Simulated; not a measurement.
# SiRh (Pm-3m): Grüneisen parameters

Wanted: mode Grüneisen parameters of SiRh (Pm-3m).

Method: DFT PBEsol, scalar-relativistic, plane waves, PAW; PAW set soft_1.

## Step 1: The starting structure

The structure is cubic, space group Pm-3m (No. 221). Conventional cell: a = 2.947 Å, b = 2.947 Å, c = 2.947 Å, α = 90.00°, β = 90.00°, γ = 90.00°. Nearest to Si lie 8 Rh at 2.55 Å. Rh has 8 Si at 2.55 Å nearest. Farther neighbours are not listed.

Structure file:

```cif
data_structure
_symmetry_space_group_name_H-M 'P 1'
_symmetry_Int_Tables_number 1
_cell_length_a 2.9473
_cell_length_b 2.9473
_cell_length_c 2.9473
_cell_angle_alpha 90.000
_cell_angle_beta 90.000
_cell_angle_gamma 90.000
_cell_volume 25.60
loop_
_atom_site_label
_atom_site_type_symbol
_atom_site_fract_x
_atom_site_fract_y
_atom_site_fract_z
_atom_site_occupancy
Si1 Si 0.50000 0.50000 0.50000 1
Rh2 Rh 0.00000 0.00000 0.00000 1
```

## Step 2: Phonons on a q mesh

The cell comes from relaxations at this level that are not shown. Stability and thermal properties need the whole zone. Linear response on a 4×4×4 q mesh gives force constants as far as a supercell of that size would.

Input file input.yaml:

```yaml
crystal:
  lattice:
    - [2.9472507572, 0.0, 0.0]
    - [0.0, 2.9472507572, 0.0]
    - [0.0, 0.0, 2.9472507572]
  atoms:
    - { symbol: Si, position: [0.5, 0.5, 0.5] }
    - { symbol: Rh, position: [0.0, 0.0, 0.0] }
kpoints:
  mp_grid: { grid: [16, 16, 16] }
hamiltonian:
  xc: pbesol
  pseudopotentials: { kind: paw, paw: { folder: soft_1 }, xc_functional: pbe }
scf:
  occupations: { method: methfessel_paxton, width: 0.2 }
output:
  eigenvalues: true
phonons:
  method: dfpt
  qmesh: [4, 4, 4]
  temperatures: { t_max: 1000, t_step: 50 }
  qpath:
    path:
      - [[0.0, 0.0, 0.0], [0.0, 0.5, 0.0], [0.5, 0.5, 0.0], [0.0, 0.0, 0.0], [0.5, 0.5, 0.5], [0.0, 0.5, 0.0]]
      - [[0.5, 0.5, 0.5], [0.5, 0.5, 0.0]]
    npoints: 10
```

Started as:

```
$ dft run input.yaml --threads 4 --pin off --max-ram 10240MiB --backend cpu --events-out ev --progress --plain --runs-dir out
```

Numbers of over 12 decimals in the logs are rounded to 6 here.

The program printed:

```text
Engine: dft, aarch64-unknown-linux-gnu
Pseudopotentials: kind: paw
Pseudopotential: Si, paw, valence charge 4, recommended cutoff 420 eV (normal), soft_1/Si.paw
Pseudopotential: Rh, paw, valence charge 17, recommended cutoff 420 eV (normal), soft_1/Rh.paw
Functional definition: PBEsol
  exchange = pbesol_x
  correlation = pbesol_c
Crystal: 2 atoms, lattice volume = 25.601 Å³
Basis set: ecut = 420 eV, 485 PW (Γ), exchange–correlation on 40×40×40 points (8 copies of the dense FFT grid, shifted against one another)
Bands: 15, of which v1, the nominal top of the filled ones, is band 11 counted from 1 (10 counted from 0)
Symmetry: 48 space group operations
k-points: 165 of 4096
Non-local potential: Si, projectors of the file, l = 0: 2, l = 1: 2, l = 2: 1
Non-local potential: Rh, projectors of the file, l = 0: 3, l = 1: 2, l = 2: 2, l = 3: 1
PAW form: soft (Blöchl's): semilocal exchange-correlation on the pseudo side does not see the compensation charge
PAW frozen core: Si, regenerated for the run's functional, and the local potential with it (the file was generated under x = pbe(κ = 0.804, μ = 0.219515), c = pbe(β = 0.066725))
PAW frozen core: Rh, regenerated for the run's functional, and the local potential with it (the file was generated under x = pbe(κ = 0.804, μ = 0.219515), c = pbe(β = 0.066725))
PAW one-centre angular grid: Si, 110 points (default); XC on 64 Gauss nodes
PAW one-centre angular grid: Rh, 590 points (default); XC on 64 Gauss nodes
Initial density: superposition of atomic densities (chi_scale 0.1, normalization cell, long waves kept (reshape's long-wave potential 0.00 eV rms))
Initial wavefunctions: pseudopotential atomic-orbital guess
Functional: x = pbesol(κ = 0.804, μ = 0.123457), c = pbesol(β = 0.046)
SCF iter   1: F=—  HF=-6962.338313 eV  |F-HF|=—  |Δ(HF+E_count)|=         —  Δρ=1.16e-1  dr2=4.27e0  ethr=3.10e-3  ⟨swp⟩=4.6  Hψ=12500  notcnv=0
preconditioner: auto → none  [metal: Δε(μ)=0.005 eV  Ē_g=9.705 eV  σ=0.200 eV  W_gap=0.02  n_scr=6 (ndim 8)  ℏωp=26.5 eV  f_vac=0.000  D(μ)=3.04/eV (n_scr^D=32)  sad-step TF]
SCF iter   2: F=—  HF=-6961.817326 eV  |F-HF|=—  |Δ(HF+E_count)|=   5.21e-1  S|Δr|=    0.00e0  Δρ=6.88e-2  dr2=1.57e0  ethr=3.10e-3  ⟨swp⟩=2.8  Hψ=5075  notcnv=0  defer=11
SCF iter   3: F=—  HF=-6961.517663 eV  |F-HF|=—  |Δ(HF+E_count)|=   3.00e-1  S|Δr|=    0.00e0  Δρ=7.64e-3  dr2=2.31e-2  ethr=3.10e-3  ⟨swp⟩=2.0  Hψ=3922  notcnv=0  defer=11
SCF iter   4: F=—  HF=-6961.514216 eV  |F-HF|=—  |Δ(HF+E_count)|=   3.45e-3  S|Δr|=    0.00e0  Δρ=1.14e-3  dr2=3.72e-4  ethr=1.10e-4  ⟨swp⟩=1.0  Hψ=3792  notcnv=0  defer=11
SCF iter   5: F=—  HF=-6961.514160 eV  |F-HF|=—  |Δ(HF+E_count)|=   5.56e-5  S|Δr|=    0.00e0  Δρ=2.59e-4  dr2=1.39e-5  ethr=1.77e-6  ⟨swp⟩=1.1  Hψ=2495  notcnv=0  defer=11
SCF iter   6: F=—  HF=-6961.514159 eV  |F-HF|=—  |Δ(HF+E_count)|=   1.52e-6  S|Δr|=    0.00e0  Δρ=8.93e-6  dr2=1.09e-8  ethr=6.62e-8  ⟨swp⟩=2.2  Hψ=3035  notcnv=0  defer=11
SCF iter   7: F=—  HF=-6961.514158 eV  |F-HF|=—  |Δ(HF+E_count)|=   3.18e-7  S|Δr|=    0.00e0  Δρ=1.18e-6  dr2=1.80e-10  ethr=5.19e-11  ⟨swp⟩=2.0  Hψ=4236  notcnv=0  defer=11
SCF iter   8: F=-6961.514158 eV  HF=-6961.514158 eV  |F-HF|=3.64e-12  |Δ(HF+E_count)|=  5.46e-11  S|Δr|=    0.00e0  Δρ=1.16e-7  dr2=1.73e-12  ethr=1.00e-12  ⟨swp⟩=5.6  Hψ=9935  notcnv=0
SCF 1 converged in 8 iterations: F = -6961.514158 eV  dr2 = 1.73e-12
  greatest PAW one-centre occupation: 0.999 electrons in one spin orbital (limit 2), on the Rh atom at site 1 (counted from 0), in its partial waves of l = 0
phonons: the bands overlap, so this run is a metal and interpolates without the dipole-dipole term. If the crystal is really an insulator or semiconductor, its LO-TO splitting is missing
NSCF: frozen V_eff on 165 k-points
NSCF: frozen V_eff on 405 k-points
DFPT response loops at q = (0, 0, 0) (fractional): preconditioner auto → Kerker (q_TF=auto, 2.640 Å⁻¹) (partly filled bands, converged f_vac=0.000); β = 1.00, the filter's whole step (`scf.mixing.beta` (0.50) is not read by the response loops under this deck's `scf.mixing.preconditioner`; to damp them name `kerker` or `kerker_dos`, under which they read `scf.mixing.beta`, and type it under 1.00, their step now; both keys bind the ground state too); Broyden in place of MSR1
NSCF: frozen V_eff on 2592 k-points
DFPT response loops at q = (0, 0, 0.25) (fractional): mixed as the last ones told, above
NSCF: frozen V_eff on 1458 k-points
DFPT response loops at q = (0, 0, -0.5) (fractional): mixed as the last ones told, above
NSCF: frozen V_eff on 4608 k-points
DFPT response loops at q = (0, 0.25, 0.25) (fractional): mixed as the last ones told, above
NSCF: frozen V_eff on 2592 k-points
DFPT response loops at q = (0, 0.25, -0.5) (fractional): mixed as the last ones told, above
NSCF: frozen V_eff on 1458 k-points
DFPT response loops at q = (0, -0.5, -0.5) (fractional): mixed as the last ones told, above
NSCF: frozen V_eff on 4352 k-points
DFPT response loops at q = (0.25, 0.25, 0.25) (fractional): mixed as the last ones told, above
NSCF: frozen V_eff on 4608 k-points
DFPT response loops at q = (0.25, 0.25, -0.5) (fractional): mixed as the last ones told, above
NSCF: frozen V_eff on 2592 k-points
DFPT response loops at q = (0.25, -0.5, -0.5) (fractional): mixed as the last ones told, above
NSCF: frozen V_eff on 810 k-points
DFPT response loops at q = (-0.5, -0.5, -0.5) (fractional): mixed as the last ones told, above
SCF converged after 8 iterations
Stability not checked: this state was not tested for a lower state beside it, because cold or Methfessel-Paxton smearing, or corrected tetrahedra, fill the levels in a way that the test cannot read (fill_not_monotonic; see scf.lower_state_search)
Free energy (F): -6961.514158 eV
Harris-Foulkes:  -6961.514158 eV  (|F-HF|=3.64e-12)
Internal energy: -6961.510690 eV  (E = F + TS)
E sigma→0 (E₀):  -6961.513291 eV
Entropy (-TS):   -0.003468 eV (-1.734 meV/atom)
Fermi energy:    18.749871 eV
--- Per-component energies (eV) ---
  E_band       = -106.968912
  E_kinetic    = 584.317555
  E_local      = -1963.781758  (includes V_loc(G=0)·N_el)
  E_nonlocal   = 323.096897
  E_hartree    = 772.786603
  E_xc         = -259.148151
  E_vxc        = -303.977921  (∫ρ·V_xc dr)
  E_paw        = -4038.637824  (= ΣΔE_a)
  E_vpaw       = -292.196879  (= ΣTr[D̂ρ^β])
  E_aug_tail   = -0.000018  (compensation charges beyond the density's cutoff)
  E_ewald      = -2380.451755
  E_core_change = 0.307761  (= ΣΔE_core)
  E_smearing   = -0.003468  (= −TS)
  E_closure    = 0.000000  (closes the sum)
  Σ components = -6961.514158   (vs F -6961.514158, Δ=0.00e0)
--- Band table (eV; the first three rows and the last of 165) ---
  k-point 0: bands = [... 7 lower, 16.7864, 16.7864, 16.7864, 21.0005, 21.0005, 21.0005, 27.3440, 27.3440]
  k-point 1: bands = [... 7 lower, 16.6671, 16.6671, 16.7958, 20.6709, 21.1773, 21.1773, 27.2044, 27.5867]
  k-point 2: bands = [... 7 lower, 16.3658, 16.3658, 16.8230, 19.9262, 21.6525, 21.6525, 26.8207, 27.9554]
  k-point 164: bands = [... 7 lower, 15.2856, 18.2197, 18.2197, 20.9382, 20.9382, 20.9382, 23.7370, 23.7370]
--- Phonons (Γ-DFPT): 2 representative perturbations + reference (Σ response iterations 7) ---
  ASR residual: 5.183e-5 → 0.000e0 eV/Å²; symmetrization residual: 8.425e-7 eV/Å²
  ASR residual per site (eV/Å²): 5.18e-5 1.12e-5
  Γ frequencies (cm⁻¹): 0.00 0.00 0.00 195.30 195.30 195.30
--- Phonons (arbitrary-q DFPT): 10 irreducible q on the 4×4×4 mesh ---
  q = [0.0000, 0.0000, 0.0000] (star 1, of the zone-centre solve; hermiticity 5.44e-7, symmetrization 1.01e-12): -0.00 -0.00 0.00 195.30 195.30 195.30
  q = [0.0000, 0.0000, 0.2500] (star 6, 4 solved perturbations in 4032 linear systems a pass and spin channel, the states on 1296 of 4096 k-point pairs; hermiticity 1.49e-6, symmetrization 2.39e-13): -10.83 61.20 61.20 217.20 217.20 267.78
  q = [0.0000, 0.0000, -0.5000] (star 3, 4 solved perturbations in 2268 linear systems a pass and spin channel, the states on 729 of 4096 k-point pairs; hermiticity 1.14e-8, symmetrization 5.72e-9): 58.17 58.17 111.51 243.53 243.53 355.00
  q = [0.0000, 0.2500, 0.2500] (star 12, 4 solved perturbations in 7056 linear systems a pass and spin channel, the states on 2304 of 4096 k-point pairs; hermiticity 1.63e-6, symmetrization 1.15e-13): -91.08 11.39 76.18 213.78 228.59 298.71
  q = [0.0000, 0.2500, -0.5000] (star 12, 6 solved perturbations on 1296 of 4096 k-point pairs; hermiticity 9.92e-7, symmetrization 2.79e-7): -39.99 70.63 116.91 212.94 251.55 306.65
  q = [0.0000, -0.5000, -0.5000] (star 3, 4 solved perturbations in 2268 linear systems a pass and spin channel, the states on 729 of 4096 k-point pairs; hermiticity 2.45e-6, symmetrization 6.67e-12): 79.19 79.19 82.68 183.51 244.66 244.66
  q = [0.2500, 0.2500, 0.2500] (star 8, 2 solved perturbations on 2176 of 4096 k-point pairs; hermiticity 6.47e-7, symmetrization 8.63e-13): -117.05 -117.05 7.76 242.68 242.68 270.50
  q = [0.2500, 0.2500, -0.5000] (star 12, 4 solved perturbations in 7056 linear systems a pass and spin channel, the states on 2304 of 4096 k-point pairs; hermiticity 6.73e-7, symmetrization 3.46e-8): -86.77 69.89 123.35 222.57 261.30 288.00
  q = [0.2500, -0.5000, -0.5000] (star 6, 4 solved perturbations in 4032 linear systems a pass and spin channel, the states on 1296 of 4096 k-point pairs; hermiticity 7.30e-7, symmetrization 6.74e-10): 65.69 93.64 93.64 235.48 266.39 266.39
  q = [-0.5000, -0.5000, -0.5000] (star 1, 2 solved perturbations on 405 of 4096 k-point pairs; hermiticity 4.58e-10, symmetrization 2.29e-10): 115.06 115.06 115.06 284.94 284.94 284.94
  sum rule: each row above includes the acoustic sum rule's correction from the zone centre's row sums; it moved no ω² by more than (0.71 cm⁻¹)²
  mesh force constants: q→R imaginary residual 2.04e-18; ASR residual 5.183e-5 → 0.000e0 eV/Å²; symmetrization residual 5.329e-15 eV/Å²
  interpolated dispersion: 62 rows × 6 modes
  density of states and harmonic sums: on the 24×24×24 q-mesh, interpolated from the force constants of a 4×4×4 supercell (no non-analytic term)
  largest difference from the sums on the solved wave vectors: F 3.58e-2 eV, S 4.20e-5 and C_V 6.19e-6 eV/K
  zero-point energy: 0.055763 eV/cell   skipped modes (ω ≤ 0): 427, of them read as no rigid motion or as one in doubt: 424 (1.025e0 modes/cell left out, lowest -117.13 cm⁻¹)   left out of the sums: 1.71e-1 of the cell's modes: C_V's classical limit lies that fraction below 3 k_B per atom; for a crystal, a wire or a layer, F and S can be off by more, and a phonons.interpolated_qmesh denser along its periods is the remedy for the sampling
```

Elapsed: 5.2 min, on 4 threads of Arm Neoverse V1, shared host; peak memory 2.2 GiB.

Reading the cycles: dr2 is the Hartree energy of the density residual (eV), the measure of convergence; HF is the Harris–Foulkes estimate of the energy, which meets the free energy F at convergence.

This step gave:

- volume per atom: 12.80 Å³
- gap on the k-mesh: 0 eV
- sum-rule residual before enforcement: 5.18e-5 eV/Å²
- lowest frequency on the path: -117.0 cm⁻¹
- point group: m-3m
- highest frequency on the path or at a solved wavevector: 355 cm⁻¹
- highest optical mode at the zone centre (no LO-TO term): 195.3 cm⁻¹
- lowest optical zone-centre mode: 195.3 cm⁻¹
- lowest mode on the q mesh (acoustic modes at Γ apart): -117.0 cm⁻¹

Frequencies (cm⁻¹) solved at each irreducible wavevector; negative means imaginary. Frequencies by wavevector, by row:

| q in reciprocal lattice units | star | mode 1 | mode 2 | mode 3 | mode 4 | mode 5 | mode 6 |
| --- | --- | --- | --- | --- | --- | --- | --- |
| 0 0 0 | 1 | 0 | 0 | 0 | 195.3 | 195.3 | 195.3 |
| 0 0 0.25 | 6 | -10.8 | 61.2 | 61.2 | 217.2 | 217.2 | 267.8 |
| 0 0 -0.5 | 3 | 58.2 | 58.2 | 111.5 | 243.5 | 243.5 | 355 |
| 0 0.25 0.25 | 12 | -91.1 | 11.4 | 76.2 | 213.8 | 228.6 | 298.7 |
| 0 0.25 -0.5 | 12 | -40 | 70.6 | 116.9 | 212.9 | 251.6 | 306.6 |
| 0 -0.5 -0.5 | 3 | 79.2 | 79.2 | 82.7 | 183.5 | 244.7 | 244.7 |
| 0.25 0.25 0.25 | 8 | -117 | -117 | 7.8 | 242.7 | 242.7 | 270.5 |
| 0.25 0.25 -0.5 | 12 | -86.8 | 69.9 | 123.3 | 222.6 | 261.3 | 288 |
| 0.25 -0.5 -0.5 | 6 | 65.7 | 93.6 | 93.6 | 235.5 | 266.4 | 266.4 |
| -0.5 -0.5 -0.5 | 1 | 115.1 | 115.1 | 115.1 | 284.9 | 284.9 | 284.9 |

Symmetry leaves 10 wavevectors to solve. The lowest mode among them, the acoustic zeros apart, lies at q = (0.25, 0.25, 0.25) and is imaginary, 117.0i cm⁻¹, so the energy falls along it.

## Step 3: Relaxing at another volume, volume ratio 0.97

The volume is scaled by 0.97 and held; symmetry leaves nothing to relax, so this is a single point. The modes can then be followed against volume.

input.yaml, the sections that differ from step 2:

```yaml
crystal:
  lattice:
    - [2.917478512, 0.0, 0.0]
    - [0.0, 2.917478512, 0.0]
    - [0.0, 0.0, 2.917478512]
  atoms:
    - { symbol: Si, position: [0.5, 0.5, 0.5] }
    - { symbol: Rh, position: [0.0, 0.0, 0.0] }
output:
  forces: true
  stress: true
  eigenvalues: true
# kpoints, hamiltonian, scf: as in step 2
# phonons: removed
```

The program printed:

```text
[...]
Crystal: 2 atoms, lattice volume = 24.833 Å³
Basis set: ecut = 420 eV, 461 PW (Γ), exchange–correlation on 40×40×40 points (8 copies of the dense FFT grid, shifted against one another)
Bands: 15, of which v1, the nominal top of the filled ones, is band 11 counted from 1 (10 counted from 0)
Symmetry: 48 space group operations
[...]
k-points: 165 of 4096
[...]
--- Band table (eV; the first three rows and the last of 165) ---
  k-point 0: bands = [... 7 lower, 17.4321, 17.4321, 17.4321, 21.7584, 21.7584, 21.7584, 28.1455, 28.1455]
  k-point 1: bands = [... 7 lower, 17.3074, 17.3074, 17.4421, 21.4276, 21.9413, 21.9413, 27.9950, 28.3991]
  k-point 2: bands = [... 7 lower, 16.9926, 16.9926, 17.4708, 20.6782, 22.4322, 22.4322, 27.5828, 28.8219]
  k-point 164: bands = [... 7 lower, 16.0836, 18.9396, 18.9396, 21.6299, 21.6299, 21.6299, 24.6446, 24.6446]
[key lines of the parts left out:]
SCF converged after 7 iterations
Free energy (F): -6961.496215 eV
Fermi energy:    19.491621 eV
P = ⅓ Tr σ = 7.7094 GPa (77.094 kbar)
```

It took 1.1 s on 4 threads; peak memory 0.34 GiB.

Numbers from this step:

* pressure: 7.709 GPa
* volume per atom: 12.42 Å³

The run ends at a pressure of 7.71 GPa.

## Step 4: Phonons at the other volume, volume ratio 0.97

The phonons are repeated at this volume on the same k and q meshes.

input.yaml, the sections that differ from step 3:

```yaml
output:
  eigenvalues: true
phonons:
  method: dfpt
  qmesh: [4, 4, 4]
  temperatures: { t_max: 1000, t_step: 50 }
  qpath:
    path:
      - [[0.0, 0.0, 0.0], [0.0, 0.5, 0.0], [0.5, 0.5, 0.0], [0.0, 0.0, 0.0], [0.5, 0.5, 0.5], [0.0, 0.5, 0.0]]
      - [[0.5, 0.5, 0.5], [0.5, 0.5, 0.0]]
    npoints: 10
# crystal, kpoints, hamiltonian, scf: as in step 3
```

The program printed:

```text
[...]
Crystal: 2 atoms, lattice volume = 24.833 Å³
Basis set: ecut = 420 eV, 461 PW (Γ), exchange–correlation on 40×40×40 points (8 copies of the dense FFT grid, shifted against one another)
Bands: 15, of which v1, the nominal top of the filled ones, is band 11 counted from 1 (10 counted from 0)
Symmetry: 48 space group operations
k-points: 165 of 4096
[...]
SCF iter   1: F=—  HF=-6962.322931 eV  |F-HF|=—  |Δ(HF+E_count)|=         —  Δρ=1.18e-1  dr2=4.19e0  ethr=3.10e-3  ⟨swp⟩=4.6  Hψ=12332  notcnv=0
[...]
SCF iter   8: F=-6961.496215 eV  HF=-6961.496215 eV  |F-HF|=1.82e-12  |Δ(HF+E_count)|=  4.00e-11  S|Δr|=    0.00e0  Δρ=8.43e-8  dr2=1.26e-12  ethr=1.00e-12  ⟨swp⟩=5.8  Hψ=10411  notcnv=0
SCF 1 converged in 8 iterations: F = -6961.496215 eV  dr2 = 1.26e-12
[...]
NSCF: frozen V_eff on 165 k-points
[...]
SCF converged after 8 iterations
[...]
Free energy (F): -6961.496215 eV
[...]
Internal energy: -6961.493475 eV  (E = F + TS)
E sigma→0 (E₀):  -6961.495530 eV
Entropy (-TS):   -0.002740 eV (-1.370 meV/atom)
Fermi energy:    19.491624 eV
[...]
--- Band table (eV; the first three rows and the last of 165) ---
  k-point 0: bands = [... 7 lower, 17.4322, 17.4322, 17.4322, 21.7584, 21.7584, 21.7584, 28.1455, 28.1455]
  k-point 1: bands = [... 7 lower, 17.3074, 17.3074, 17.4421, 21.4276, 21.9413, 21.9413, 27.9950, 28.3991]
  k-point 2: bands = [... 7 lower, 16.9926, 16.9926, 17.4708, 20.6782, 22.4322, 22.4322, 27.5828, 28.8219]
  k-point 164: bands = [... 7 lower, 16.0836, 18.9396, 18.9396, 21.6299, 21.6299, 21.6299, 24.6446, 24.6446]
[...]
ASR residual: 1.120e-4 → 0.000e0 eV/Å²; symmetrization residual: 7.753e-7 eV/Å²
  ASR residual per site (eV/Å²): 3.00e-5 1.12e-4
  Γ frequencies (cm⁻¹): 0.00 0.00 0.00 220.38 220.38 220.38
--- Phonons (arbitrary-q DFPT): 10 irreducible q on the 4×4×4 mesh ---
[...]
interpolated dispersion: 62 rows × 6 modes
[...]
```

Wall time 5.1 min (4 threads); peak memory 2.1 GiB.

This step gave:

| Property | Result |
| --- | --- |
| sum-rule residual before enforcement | 1.12e-4 eV/Å² |
| highest frequency on the path or at a solved wavevector | 376.2 cm⁻¹ |
| highest optical mode at the zone centre (no LO-TO term) | 220.4 cm⁻¹ |
| lowest optical zone-centre mode | 220.4 cm⁻¹ |

Frequencies (cm⁻¹) solved at each irreducible wavevector; negative means imaginary. Frequencies by wavevector, by row:

| q in reciprocal lattice units | star | mode 1 | mode 2 | mode 3 | mode 4 | mode 5 | mode 6 |
| --- | --- | --- | --- | --- | --- | --- | --- |
| 0 0 0 | 1 | 0 | 0 | 0 | 220.4 | 220.4 | 220.4 |
| 0 0 0.25 | 6 | 42.2 | 69.5 | 69.5 | 239.2 | 239.2 | 289.8 |
| 0 0 -0.5 | 3 | 70.5 | 70.5 | 127.3 | 263.2 | 263.2 | 376.2 |
| 0 0.25 0.25 | 12 | -93.8 | 46.2 | 85.8 | 235.1 | 254 | 318.4 |
| 0 0.25 -0.5 | 12 | -26.5 | 82.4 | 125.2 | 233.7 | 274.8 | 329.3 |
| 0 -0.5 -0.5 | 3 | 79.8 | 79.8 | 92.9 | 206.2 | 272.8 | 272.8 |
| 0.25 0.25 0.25 | 8 | -117 | -117 | 33.2 | 263.7 | 263.7 | 292.6 |
| 0.25 0.25 -0.5 | 12 | -78.9 | 78.6 | 131 | 247.2 | 280.9 | 310.7 |
| 0.25 -0.5 -0.5 | 6 | 82.5 | 102.9 | 102.9 | 256.1 | 289 | 289 |
| -0.5 -0.5 -0.5 | 1 | 129.9 | 129.9 | 129.9 | 304.4 | 304.4 | 304.4 |

The highest optical mode at the zone centre (no LO-TO term) is 220.4 cm⁻¹, +25.1 cm⁻¹ against the base run.

(Continued in part 2 of 2.)

[Logs are printed without paths, hosts, clocks, repeated set-up lines and the standing remarks that a program may print on its own settings, such as how far it seeks lower states.]

[Hosts, paths, dates, database ids (printed as entryN), source tags and the programs' standing remarks are cut or masked in the printed files.]
